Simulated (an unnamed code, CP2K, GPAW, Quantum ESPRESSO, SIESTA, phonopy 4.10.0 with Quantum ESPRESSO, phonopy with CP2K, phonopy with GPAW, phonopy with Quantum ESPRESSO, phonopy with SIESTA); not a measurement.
## SnS (F-43m): zone-centre modes from displaced atoms

Is this structure of SnS (F-43m) stable at the zone centre, and do the programs agree?

Calculated with Quantum ESPRESSO 7.5; DFT LDA, plane waves, GBRV ultrasoft pseudopotentials (first level).

## 1. The structure

Symmetry: F-43m, No. 216, cubic system. The conventional cell has a = 6.530 Å, b = 6.530 Å, c = 6.530 Å, α = 90.00°, β = 90.00°, γ = 90.00°. Nearest to Sn lie 4 S at 2.83 Å. Nearest to S lie 4 Sn at 2.83 Å. Farther neighbours and most contacts between anions are not listed.

## 2. A probe with smearing

A cheap run with smearing and empty bands tells whether the crystal has a gap, which sets the smearing width and the k meshes later on.

This step: DFT LDA, scalar-relativistic, plane waves, PAW; PAW set soft_1 (unnamed code).

The input, input.yaml:

```yaml
crystal:
  lattice:
    - [-3.265142, 0.0, 3.265142]
    - [0.0, 3.265142, 3.265142]
    - [-3.265142, 3.265142, 0.0]
  atoms:
    - { symbol: Sn, position: [0.0, 0.0, 0.0] }
    - { symbol: S, position: [0.75, 0.75, 0.75] }
kpoints:
  mp_grid: { grid: [6, 6, 6] }
hamiltonian:
  xc: lda
  pseudopotentials: { kind: paw, paw: { folder: soft_1 }, xc_functional: pbe }
scf:
  occupations: { method: gaussian, width: 0.1 }
output:
  forces: true
  stress: true
  eigenvalues: true
```

The run is started by

```console
$ dft run input.yaml --threads 4 --pin off --max-ram 9216MiB --backend cpu --events-out ev --progress --plain --runs-dir out
```

Numbers of over 12 decimals in the logs are rounded to 6 here.

Output:

```text
Engine: dft, x86_64-unknown-linux-gnu
Pseudopotentials: kind: paw
Pseudopotential: Sn, paw, valence charge 14, recommended cutoff 420 eV (normal), soft_1/Sn.paw
Pseudopotential: S, paw, valence charge 6, recommended cutoff 420 eV (normal), soft_1/S.paw
Functional definition: SPW92
  exchange = slater_x
  correlation = pw_c
Crystal: 2 atoms, lattice volume = 69.620 Å³
Basis set: ecut = 420 eV, 1363 PW (Γ)
Bands: 14, of which v1, the nominal top of the filled ones, is band 10 counted from 1 (9 counted from 0)
Symmetry: 24 space group operations
Space group: F-43m (ITA 216), of the structure as read, at distance tolerance 4.1e-5 Å
k-points: 16 of 216 (time reversal used)
Non-local potential: Sn, projectors of the file, l = 0: 2, l = 1: 2, l = 2: 2, l = 3: 1
Non-local potential: S, projectors of the file, l = 0: 2, l = 1: 2, l = 2: 1
[...]
E_ewald      = -1321.284484
  E_core_change = 0.578089  (= ΣΔE_core)
  E_smearing   = -0.001083  (= −TS)
  E_closure    = -0.000000  (closes the sum)
  Σ components = -6749.218047   (vs F -6749.218047, Δ=0.00e0)
--- Forces (eV/Å), atoms counted from 1 ---
  atom   1  Sn     0.00000000    -0.00000000     0.00000000
  atom   2  S      0.00000000     0.00000000     0.00000000
  max |Σ_I F_I| component: 6.20e-16 eV/Å
--- Stress (GPa, compression-positive) ---
       -2.892716       0.000000       0.000000
       -0.000000      -2.892716       0.000000
        0.000000       0.000000      -2.892716
  P = ⅓ Tr σ = -2.8927 GPa (-28.927 kbar)
--- Band table (eV; the first three rows and the last of 16) ---
  k-point 0: bands = [... 6 lower, -0.5800, 2.1933, 2.1933, 2.1933, 6.2681, 6.2681, 6.2681, 9.6759]
  k-point 1: bands = [... 6 lower, -1.1886, 2.0528, 2.0528, 2.4578, 6.2058, 6.5132, 6.5132, 10.6492]
  k-point 2: bands = [... 6 lower, -2.1594, 1.8127, 1.8127, 2.5031, 6.8629, 6.8629, 6.9210, 11.0773]
  k-point 15: bands = [... 6 lower, -2.8427, 0.7915, 0.8468, 4.3755, 5.5237, 7.5557, 8.7824, 9.7631]
[key lines of the parts left out:]
SCF converged after 7 iterations
Free energy (F): -6749.218047 eV
Fermi energy:    4.502022 eV
```

Run time: 1.8 s. Hardware: 4 threads of Intel Xeon at 2.50GHz (Skylake/Cascade Lake), shared host; peak memory 0.33 GiB; 3.4 s of CPU time.

Worked out from the results:

```
pressure          : -2.893 GPa
volume per atom   : 34.81 Å³
gap on the k-mesh : 0.2008 eV
```

A gap of 0.20 eV on this mesh is too small to trust, so smearing is kept; the start stands at -2.9 GPa.

## 3. The level's own cell, Quantum ESPRESSO LDA

A level has its own equilibrium cell, which is sought here; levels that aren't relaxed below take the first one's cell. Plane waves with GBRV ultrasoft potentials: the basis doesn't move with the atoms and converges with the cutoff.

This step: DFT LDA, plane waves, GBRV ultrasoft pseudopotentials (Quantum ESPRESSO 7.5).

The input, relax.py:

```python
import os
import numpy as np
from ase.io import read, write
from ase.calculators.espresso import Espresso, EspressoProfile
from ase.constraints import FixSymmetry
from ase.optimize import BFGS
from ase.filters import FrechetCellFilter

def calculator(label):
    return Espresso(profile=EspressoProfile(command='mpirun -n 4 pw.x -nk 4', pseudo_dir=os.path.abspath('pseudo')), directory=label,
                    pseudopotentials={'Sn': 'Sn.upf', 'S': 'S.upf'}, kpts=(8, 8, 8),
                    input_data=dict(ecutwfc=54.0, ecutrho=324.0, occupations='smearing', smearing='fd', degauss=0.00735, conv_thr=1e-10,
                                    mixing_beta=0.7, electron_maxstep=200, tprnfor=True, tstress=True))

atoms = read('POSCAR')
atoms.set_constraint(FixSymmetry(atoms, symprec=1e-3))
atoms.calc = calculator('relax')
opt = BFGS(FrechetCellFilter(atoms), trajectory='relax.traj')
if not opt.run(fmax=0.002, steps=80):
    raise RuntimeError('relaxation not converged')
print('cell', atoms.cell.cellpar().round(4), 'volume per atom', round(atoms.get_volume() / len(atoms), 4))
```

The input, POSCAR:

```
Sn S 
 1.0000000000000000
    -3.2651420000000000    0.0000000000000000    3.2651420000000000
     0.0000000000000000    3.2651420000000000    3.2651420000000000
    -3.2651420000000000    3.2651420000000000    0.0000000000000000
 Sn  S  
   1   1
Direct
 -0.0000000000000000  0.0000000000000000 -0.0000000000000000
  0.7500000000000000  0.7500000000000000  0.7500000000000000
```

The run is started by

```console
$ python relax.py
```

Output:

```text
[clock times left out]
Step          Energy          fmax
BFGS:    0    -2489.830786        0.774069
BFGS:    1    -2489.850083        0.657347
BFGS:    2    -2489.884332        0.052883
BFGS:    3    -2489.886466        0.003662
BFGS:    4    -2489.886352        0.000144
cell [ 4.461  4.461  4.461 60.    60.    60.   ] volume per atom 31.3876
```

The steps of the relaxation:

| step | energy less that of the first step (eV) | volume (Å³) |
| --- | --- | --- |
| 1 | 0.0000 | 69.62 |
| 2 | -0.0193 | 68.48 |
| 3 | -0.0535 | 62.37 |
| 4 | -0.0557 | 62.80 |
| 5 | -0.0556 | 62.78 |

```
conventional cell, symmetrised  before  after  change
                         a (Å)   6.530  6.309  -3.4 %
                         b (Å)   6.530  6.309  -3.4 %
                         c (Å)   6.530  6.309  -3.4 %
              volume (Å³/atom)   34.81  31.39  -9.8 %
```

The relaxed structure:

```
Sn S
1.0
    -3.15442    0.00000    3.15442
     0.00000    3.15442    3.15442
    -3.15442    3.15442    0.00000
Sn S
1 1
Direct
  0.00000 0.00000 0.00000
  0.75000 0.75000 0.75000
```

Worked out from the results:

```
volume per atom : 31.39 Å³
```

The cutoff is raised for this step, since the stress converges more slowly than the forces and a low one would shrink the cell.

## 4. Displaced cells, Quantum ESPRESSO LDA (own cell)

At the zone centre all cells move alike, so single atoms of the unit cell are moved, by 0.02 Å along the few directions that symmetry leaves unlike.

The input, forces.py:

```python
import os
import numpy as np
from ase.io import read, write
from ase.calculators.espresso import Espresso, EspressoProfile
from glob import glob

def calculator(label):
    return Espresso(profile=EspressoProfile(command='mpirun -n 4 pw.x -nk 4', pseudo_dir=os.path.abspath('pseudo')), directory=label,
                    pseudopotentials={'Sn': 'Sn.upf', 'S': 'S.upf'}, kpts=(8, 8, 8),
                    input_data=dict(ecutwfc=40.0, ecutrho=240.0, occupations='smearing', smearing='fd', degauss=0.00735, conv_thr=1e-10,
                                    mixing_beta=0.7, electron_maxstep=200, tprnfor=True, tstress=False))

forces = []
for name in sorted(glob('POSCAR-*')):
    atoms = read(name, format='vasp')
    atoms.calc = calculator(name.replace('POSCAR', 'disp'))
    forces.append(atoms.get_forces())
    print(name, 'energy', round(atoms.get_potential_energy(), 6), 'eV  largest force', round(float(abs(forces[-1]).max()), 5), 'eV/A', flush=True)
np.save('forces.npy', np.array(forces))
```

The input, POSCAR:

```
Sn S 
 1.0000000000000000
    -3.1544192999999989    0.0000000000000000    3.1544192999999989
     0.0000000000000000    3.1544192999999954    3.1544192999999985
    -3.1544192999999989    3.1544192999999958    0.0000000000000000
 Sn  S  
   1   1
Direct
 -0.0000000000000000  0.0000000000000000  0.0000000000000000
  0.7500000000000002  0.7500000000000000  0.7499999999999999
```

The input, displace.py:

```python
import phonopy
from phonopy.interface.calculator import read_crystal_structure, write_supercells_with_displacements

cell, info = read_crystal_structure('POSCAR', interface_mode='vasp')
ph = phonopy.Phonopy(cell, supercell_matrix=[1, 1, 1], primitive_matrix='P')
ph.generate_displacements(distance=0.02)
write_supercells_with_displacements('vasp', ph.supercell, ph.supercells_with_displacements)
ph.save('phonopy_disp.yaml')
print(len(ph.supercells_with_displacements), 'displaced supercells of', len(ph.supercell), 'atoms')
```

The run is started by

```console
$ python displace.py
$ python forces.py
```

Output:

```text
POSCAR-001 energy -2489.760735 eV  largest force 0.03615 eV/A
POSCAR-002 energy -2489.760672 eV  largest force 0.03621 eV/A
```

Hardware: 4 MPI ranks.

The largest force component is 0.036 eV/Å. The forces are taken at 40 Ry, well under the cutoff of the relaxation, so they carry a larger basis error.

## 5. Force constants by phonopy, Quantum ESPRESSO LDA (own cell)

Forces over shifts give the constants, symmetry fills in the rest, and the drift of the forces is removed so that the acoustic modes vanish at Γ.

The input, phonons.py:

```python
import numpy as np
import phonopy

ph = phonopy.load('phonopy_disp.yaml', produce_fc=False, is_nac=False)
f = np.load('forces.npy')
ph.forces = f - f.mean(axis=1, keepdims=True)
ph.produce_force_constants()
ph.symmetrize_force_constants()
ph.run_qpoints([[0, 0, 0]])
print('THz', np.round(ph.qpoints.frequencies[0], 3))
ph.set_irreps([0, 0, 0], degeneracy_tolerance=0.05)
ph.show_irreps()
```

The run is started by

```console
$ python phonons.py
```

Output:

```text
THz [-0.     0.     0.     4.977  4.977  4.977]

-------------------------------
  Irreducible representations
-------------------------------
q-point: [0. 0. 0.]
Point group: -43m
Point group at q-point: -43m

Original rotation matrices:

     1         2         3         4         5         6
 --------  --------  --------  --------  --------  --------
  1  0  0  -1 -1 -1   0  1  0   0  0  1   0  0  1   1  0  0
  0  1  0   0  0  1   1  0  0  -1 -1 -1  -1 -1 -1   0  1  0
  0  0  1   1  0  0  -1 -1 -1   0  1  0   1  0  0  -1 -1 -1

     7         8         9        10        11        12
 --------  --------  --------  --------  --------  --------
 -1 -1 -1   0  1  0   0  0  1   1  0  0  -1 -1 -1   0  1  0
  0  0  1   1  0  0   0  1  0   0  0  1   1  0  0  -1 -1 -1
  0  1  0   0  0  1  -1 -1 -1   0  1  0   0  0  1   1  0  0

    13        14        15        16        17        18
 --------  --------  --------  --------  --------  --------
  1  0  0  -1 -1 -1   0  1  0   0  0  1  -1 -1 -1   0  1  0
 -1 -1 -1   0  1  0   0  0  1   1  0  0   0  1  0   0  0  1
  0  1  0   0  0  1   1  0  0  -1 -1 -1   1  0  0  -1 -1 -1

    19        20        21        22        23        24
 --------  --------  --------  --------  --------  --------
  0  0  1   1  0  0   0  1  0   0  0  1   1  0  0  -1 -1 -1
  1  0  0  -1 -1 -1  -1 -1 -1   0  1  0   0  0  1   1  0  0
  0  1  0   0  0  1   0  0  1   1  0  0  -1 -1 -1   0  1  0

Transformation matrix:

-0.500  0.000 -0.500
 0.000  0.500  0.500
 0.500  0.500  0.000

Rotation matrices after transformation matrix:

     E        S4        C2        S4        C2        sgd
 --------  --------  --------  --------  --------  --------
  1  0  0   0  1  0  -1  0  0   0 -1  0   1  0  0   0  1  0
  0  1  0  -1  0  0   0 -1  0   1  0  0   0 -1  0   1  0  0
  0  0  1   0  0 -1   0  0  1   0  0 -1   0  0 -1   0  0  1

    C2        sgd       C3        sgd       C3        S4
 --------  --------  --------  --------  --------  --------
 -1  0  0   0 -1  0   0  0  1   0  0 -1   0  0  1   0  0 -1
  0  1  0  -1  0  0   1  0  0   0  1  0  -1  0  0   0 -1  0
  0  0 -1   0  0  1   0  1  0  -1  0  0   0 -1  0   1  0  0

    C3        sgd       C3        S4        C3        S4
 --------  --------  --------  --------  --------  --------
  0  0 -1   0  0  1   0  0 -1   0  0  1   0  1  0  -1  0  0
  1  0  0   0  1  0  -1  0  0   0 -1  0   0  0  1   0  0 -1
  0 -1  0   1  0  0   0  1  0  -1  0  0   1  0  0   0  1  0

    C3        sgd       C3        sgd       C3        S4
 --------  --------  --------  --------  --------  --------
  0 -1  0   1  0  0   0 -1  0   1  0  0   0  1  0  -1  0  0
  0  0  1   0  0 -1   0  0 -1   0  0  1   0  0 -1   0  0  1
 -1  0  0   0 -1  0   1  0  0   0  1  0  -1  0  0   0 -1  0

Character table:

  1 (   0.000): T2
    ( 3,   0.0) ( 1, 180.0) ( 1, 180.0) ( 1, 180.0) ( 1, 180.0) ( 1,   0.0)
    ( 1, 180.0) ( 1,   0.0) ( 0,   0.0) ( 1,   0.0) ( 0,   0.0) ( 1, 180.0)
    ( 0,   0.0) ( 1,   0.0) ( 0,   0.0) ( 1, 180.0) ( 0,   0.0) ( 1, 180.0)
    ( 0,   0.0) ( 1,   0.0) ( 0,   0.0) ( 1,   0.0) ( 0,   0.0) ( 1, 180.0)

  4 (   4.977): T2
    ( 3,   0.0) ( 1, 180.0) ( 1, 180.0) ( 1, 180.0) ( 1, 180.0) ( 1,   0.0)
    ( 1, 180.0) ( 1,   0.0) ( 0,   0.0) ( 1,   0.0) ( 0,   0.0) ( 1, 180.0)
    ( 0,   0.0) ( 1,   0.0) ( 0,   0.0) ( 1, 180.0) ( 0,   0.0) ( 1, 180.0)
    ( 0,   0.0) ( 1,   0.0) ( 0,   0.0) ( 1,   0.0) ( 0,   0.0) ( 1, 180.0)
```

Numbers from this step:

- highest optical zone-centre mode (no LO-TO term): 166 cm⁻¹
- lowest optical zone-centre mode: 166 cm⁻¹

No LO-TO term; unit eigenvectors of the mass-weighted matrix. Modes at Γ, with each element's share of the kinetic energy:

```
mode  frequency (cm⁻¹)  symmetry  Sn %  S %
   1               0.0        T2    79   21
   2               0.0        T2    79   21
   3               0.0        T2    79   21
   4             166.0        T2    21   79
   5             166.0        T2    21   79
   6             166.0        T2    21   79
```

Displacements in mode 5 (166.0 cm⁻¹), the largest set to 1:
```
Sn1  0.00  0.00 -0.27
S2   0.00  0.00  1.00
```

The lowest optical mode at Γ lies at 166 cm⁻¹.

## 6. The level's own cell, GPAW LDA

A level has its own equilibrium cell, which is sought here; levels that aren't relaxed below take the first one's cell. Plane waves don't move with the atoms and converge with the cutoff; the PAW setups add fixed atomic parts.

This step: DFT LDA, scalar-relativistic, plane waves, GPAW PAW setups (GPAW 26.7.0).

The input, relax.py:

```python
import os
import numpy as np
from ase.io import read, write
from gpaw import GPAW, PW, FermiDirac
from ase.constraints import FixSymmetry
from ase.optimize import BFGS
from ase.filters import FrechetCellFilter

def calculator(label):
    return GPAW(mode=PW(650), xc='LDA', kpts={'size': (8, 8, 8), 'gamma': True}, occupations=FermiDirac(0.1),
                convergence={'forces': 1e-4, 'density': 1e-7}, maxiter=200, txt=label + '.txt')

atoms = read('POSCAR')
atoms.set_constraint(FixSymmetry(atoms, symprec=1e-3))
atoms.calc = calculator('relax')
opt = BFGS(FrechetCellFilter(atoms), trajectory='relax.traj')
if not opt.run(fmax=0.002, steps=80):
    raise RuntimeError('relaxation not converged')
print('cell', atoms.cell.cellpar().round(4), 'volume per atom', round(atoms.get_volume() / len(atoms), 4))
```

POSCAR is that of step 4.

The run is started by

```console
$ mpirun -n 4 gpaw python relax.py
```

Output:

```text
[clock times left out]
Step          Energy          fmax
BFGS:    0       -9.549545        0.097502
BFGS:    1       -9.549944        0.080831
BFGS:    2       -9.550899        0.000745
cell [ 4.4792  4.4792  4.4792 60.     60.     60.    ] volume per atom 31.7735
cell [ 4.4792  4.4792  4.4792 60.     60.     60.    ] volume per atom 31.7735
cell [ 4.4792  4.4792  4.4792 60.     60.     60.    ] volume per atom 31.7735
cell [ 4.4792  4.4792  4.4792 60.     60.     60.    ] volume per atom 31.7735
```

Relaxation path:

```
step  energy less that of the first step (eV)  volume (Å³)
   1                                   0.0000        62.78
   2                                  -0.0004        62.91
   3                                  -0.0014        63.55
```

| conventional cell, symmetrised | before | after | change |
| --- | --- | --- | --- |
| a (Å) | 6.309 | 6.335 | +0.4 % |
| b (Å) | 6.309 | 6.335 | +0.4 % |
| c (Å) | 6.309 | 6.335 | +0.4 % |
| volume (Å³/atom) | 31.39 | 31.77 | +1.2 % |

Final coordinates:

```
CELL_PARAMETERS angstrom
-3.16729 0.00000 3.16729
0.00000 3.16729 3.16729
-3.16729 3.16729 0.00000
ATOMIC_POSITIONS crystal
Sn 0.00000 0.00000 0.00000
S 0.75000 0.75000 0.75000
```

Worked out from the results:

| Property | Result |
| --- | --- |
| volume per atom | 31.77 Å³ |

Its volume is 1.2 % above that of the first level. The cutoff is raised for this step, since the stress converges more slowly than the forces and a low one would shrink the cell.

## 7. Forces on displaced atoms, GPAW LDA (own cell)

The input, forces.py:

```python
import os
import numpy as np
from ase.io import read, write
from gpaw import GPAW, PW, FermiDirac
from glob import glob
from ase.parallel import parprint, world

def calculator(label):
    return GPAW(mode=PW(600), xc='LDA', kpts={'size': (8, 8, 8), 'gamma': True}, occupations=FermiDirac(0.1),
                convergence={'forces': 1e-4, 'density': 1e-7}, maxiter=200, txt=label + '.txt')

forces = []
for name in sorted(glob('POSCAR-*')):
    atoms = read(name, format='vasp')
    atoms.calc = calculator(name.replace('POSCAR', 'disp'))
    forces.append(atoms.get_forces())
    parprint(name, 'energy', round(atoms.get_potential_energy(), 6), 'eV  largest force', round(float(abs(forces[-1]).max()), 5), 'eV/A', flush=True)
if world.rank == 0:
    np.save('forces.npy', np.array(forces))
```

The input, POSCAR:

```
Sn S 
 1.0000000000000000
    -3.1672943999999998    0.0000000000000000    3.1672944000000007
     0.0000000000000000    3.1672944000000007    3.1672943999999998
    -3.1672943999999998    3.1672944000000012    0.0000000000000000
 Sn  S  
   1   1
Direct
  0.0000000000000000  0.0000000000000000 -0.0000000000000000
  0.7500000000000002  0.7499999999999997  0.7500000000000001
```

displace.py is that of step 4.

The run is started by

```console
$ python displace.py
$ mpirun -n 4 gpaw python forces.py
```

Output:

```text
POSCAR-001 energy -9.54096 eV  largest force 0.03397 eV/A
POSCAR-002 energy -9.54096 eV  largest force 0.03397 eV/A
```

Worked out from the results:

```yaml
net_force_left_over_by_displaced_cell: 0, 0 eV/Å
```

The largest force component is 0.034 eV/Å.

[end of part 1 of 3]

[Host names and launcher messages were left out of these logs when they were recorded.]

[Logs are printed without paths, hosts, clocks, repeated set-up lines and the standing remarks that a program may print on its own settings, such as how far it seeks lower states.]

[Hosts, paths, dates, database ids (printed as entryN), source tags and the programs' standing remarks are cut or masked in the printed files.]
